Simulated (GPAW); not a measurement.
# A GW chain in GPAW: ZnS2 (Pa-3), part 2 of 2

How does a plane-wave GW calculation on ZnS2 (Pa-3) run from the first input to the gap?

GPAW 26.7.0; LDA and many-body steps on it, plane waves. Known limits of the many-body steps: not at the basis limit; coarse k mesh.

So far. Step 3 (Bands along the symmetry lines): The gap is 1.262 eV, as in the run before at this level. Step 4 (Empty states on the mesh, 2×2×2 mesh, 717 bands): On this mesh the gap is 1.640 eV. The earlier step found 1.262 eV, so this mesh misses an edge.

### 5. Screening and self-energy, 2×2×2 mesh, 328 bands, screening to 78 eV

G0W0 replaces the xc potential by the self-energy, built once from these orbitals. Only a window of levels is corrected, while the sums run over the empty bands that the input names.

This step: G0W0 on LDA, plane waves, PAW.

File run.py:

```python
import json
import numpy as np
from gpaw.mpi import world
from gpaw.response.g0w0 import G0W0

gw = G0W0('full.gpw',
    filename='gw',
    kpts=[0],
    bands=(46, 50),
    ecut=78,
    nbands=328,
    integrate_gamma='WS',
    ppa=True)
gw.calculate()
res = {mode: {k: v for k, v in r.items() if k != 'sigma_eskwn'}
       for mode, r in gw.all_results.items()}

if world.rank == 0:
    with open('result.json', 'w') as f:
        json.dump(res, f, default=lambda x: x.tolist())
```

On the command line:

```console
> mpirun -n 8 gpaw python run.py
```

Numbers of over 12 decimals in the logs are rounded to 6 here.

The program printed:

```text
Using integrator: PointIntegrator
FrequencyGridDescriptor(from 0.000+0.000j to 0.000+27.211j eV, 2 points)
Nonperiodic BCs:  [False False False]
Using integrator: PointIntegrator
FrequencyGridDescriptor(from 0.000+0.000j to 0.000+27.211j eV, 2 points)
Nonperiodic BCs:  [False False False]
  ___  _ _ _
 |   || | | |
 | | || | | |
 |__ ||_____|
 |___|

BZ k-points: Symmetries present (total): 6

  [... matrices ...]
8 k-points: 2 x 2 x 2 Monkhorst-Pack grid + [1/4,1/4,1/4]
4 k-points in the irreducible part of the Brillouin zone
       k-points in crystal coordinates                weights
   0:     0.00000000    0.00000000    0.00000000          1/8
   1:     0.50000000    0.00000000    0.00000000          3/8
   2:     0.50000000    0.50000000    0.00000000          3/8
   3:     0.50000000    0.50000000    0.50000000          1/8

Distributing spins, k-points and bands (1 x 1 x 4) over 8 processes
Number of blocks: 1

Quasi particle states:
k-points (IBZ indices): [0]
Band range: (46, 50)
  [... matrices ...]
Computational parameters:
Plane wave cut-off: 78 eV
Number of bands: 328
Coulomb cutoff: None
Broadening: 0.1 eV

fxc modes: GW
Kernel: RPA
Using Godby-Needs plasmon-pole approximation:
  Fitting energy: i*E0, E0 = 1.000 Hartree
Summing all q:

Calculating screened Coulomb potential
No Coulomb truncation
FrequencyGridDescriptor(from 0.000+0.000j to 0.000+27.211j eV, 2 points)
Removing empty qpoint cache files...

Calculating chi0 body with:
    Ground state adapter containing:
    Number of spins: 1
    Number of kpoints: 8
    Number of irreducible kpoints: 4
    Number of completely occupied states: 48
    Number of partially occupied states: 48
    Occupied states memory: 31.402587890625 M / cpu

    Linear response parametrization:
    q_c: [0.0, 0.0, 0.0]
    Number of frequency points: 2
    Planewave cutoff: 78.0
    Number of bands: 328
    Number of planewaves: 341
    Broadening (eta): 1e-06
    comm.size: 8
    kncomm.size: 8
    blockcomm.size: 1

    Memory estimate of potentially large arrays:
        chi0_wGG: 3.548615 M / cpu
Integrating chi0 body.

Symmetries of q_c:
    Direct symmetries (Uq -> q): 6
    Indirect symmetries (TUq -> q): 0
In total 6 allowed symmetries.

  [... matrices ...]
4 groups of equivalent kpoints. 50.0% reduction.

Integral kind: response function
Integrating chi0 head and wings.

Symmetries of q_c:
    Direct symmetries (Uq -> q): 6
    Indirect symmetries (TUq -> q): 0
In total 6 allowed symmetries.

  [... matrices ...]
4 groups of equivalent kpoints. 50.0% reduction.

Integral kind: response function wings

Calculating chi0 body with:
    Ground state adapter containing:
    Number of spins: 1
    Number of kpoints: 8
    Number of irreducible kpoints: 4
    Number of completely occupied states: 48
    Number of partially occupied states: 48
    Occupied states memory: 31.402587890625 M / cpu

    Linear response parametrization:
[... the further q-points ...]

Results:
f:      Occupation numbers
eps:     KS-eigenvalues [eV]
vxc:     KS vxc [eV]
exx:     Exact exchange [eV]
sigma:   Self-energies [eV]
dsigma:  Self-energy derivatives
Z:       Renormalization factors
qp:      QP-energies [eV]

k-point 0 (0): (0.000, 0.000, 0.000)                GW
band       f     eps     vxc     exx   sigma  dsigma       Z      qp
                                                                   GW
  46   1.000   6.141 -19.078 -21.696   2.319  -0.280   0.781   5.908
  47   1.000   6.141 -19.078 -21.696   2.319  -0.280   0.781   5.908
  48   0.000   7.781 -13.874  -8.747  -4.024  -0.269   0.788   8.650
  49   0.000   8.284 -16.207 -10.854  -3.988  -0.257   0.795   9.370
```

Wall time 79 s (8 MPI ranks of Arm Neoverse V1, shared host); peak memory 4.6 GiB.

Numbers from this step:

```yaml
g0w0_gap_on_the_points_computed: 2.742 eV
least_direct_g0w0_gap_on_the_computed_points: 2.742 eV
z_at_the_valence_top: 0.7814
z_at_the_conduction_bottom: 0.7881
starting_gap_on_the_mesh: 1.640 eV
k_of_the_valence_top: 0, 0, 0
k_of_the_conduction_bottom: 0, 0, 0
```

The gap on the mesh goes from 1.64 eV to 2.74 eV, a correction of +1.10 eV. The start differs from the 1.26 eV found before because the two sample other k points.

Limits: finite bands, cutoff and mesh; coarse k mesh. v1 is the top filled band, c1 the lowest empty one. The levels before and after the correction (eV, zero at the valence-band top of each column):

```
           conduction bottom  valence top
Kohn-Sham               1.64         0.00
     G0W0               2.74         0.00
```

```
             level  energy (eV)
Kohn-Sham  Γ v2-v1        0.000
Kohn-Sham     Γ c1        1.640
Kohn-Sham     Γ c2        2.143
     G0W0  Γ v2-v1        0.000
     G0W0     Γ c1        2.742
     G0W0     Γ c2        3.462
```

### 6. Where the time went

Times are wall times on the hardware named with each run, good to a factor of about two.

```
                          step     time  share  memory (GiB)
                  ground state     80 s   10 %           2.2
bands along the symmetry lines  4.1 min   31 %           2.7
      empty states on the mesh  6.6 min   49 %            13
     screening and self-energy     79 s   10 %           4.6
```

### 7. Results

```
LDA gap                              : 1.26 eV, indirect
G0W0 gap on the mesh                 : 2.74 eV
G0W0 gap over the zone (rigid shift) : 2.36 eV
GW settings                          : 2×2×2 mesh, 328 bands, screening to 78 eV, Godby-Needs plasmon pole
known limits                         : not at the basis limit; coarse k mesh
```

G0W0 moves the gap on the mesh from 1.64 eV to 2.74 eV (+1.10 eV), with Z of 0.78 and 0.79 at the edges. The mesh misses the band edges by 0.38 eV in all; a rigid shift gives 2.36 eV for the zone. Only 1 of the mesh's irreducible points was corrected, so a valley elsewhere could overtake. The dearest step here is «empty states on the mesh». Bands and cutoff are finite, so the gap is not at the basis limit. The miss can reach some tenths of an eV and take either sign; the mesh is an error of its own. These stock PAW sets were not made for GW. In the G0W0 run levels were corrected at 1 k point alone, so a gap called «on the mesh» is the least over those, and an edge elsewhere would be missed. A denser mesh or path gives a starting gap of 1.26 eV: the GW mesh misses a band edge, so its gaps are not the fundamental one. The 2×2×2 mesh is coarse for this cell, which bears on the long-range parts of exchange and screening.

[Paths, hosts, dates, memory and timing lines, banners, echoed tables and standing remarks are left out of the program output.]

[Logs are printed without paths, hosts, clocks, repeated set-up lines and the standing remarks that a program may print on its own settings, such as how far it seeks lower states.]

[Runs of the session that timed out or met a known fault of the program may be left out.]

[Hosts, paths, dates, database ids (printed as entryN), source tags and the programs' standing remarks are cut or masked in the printed files.]
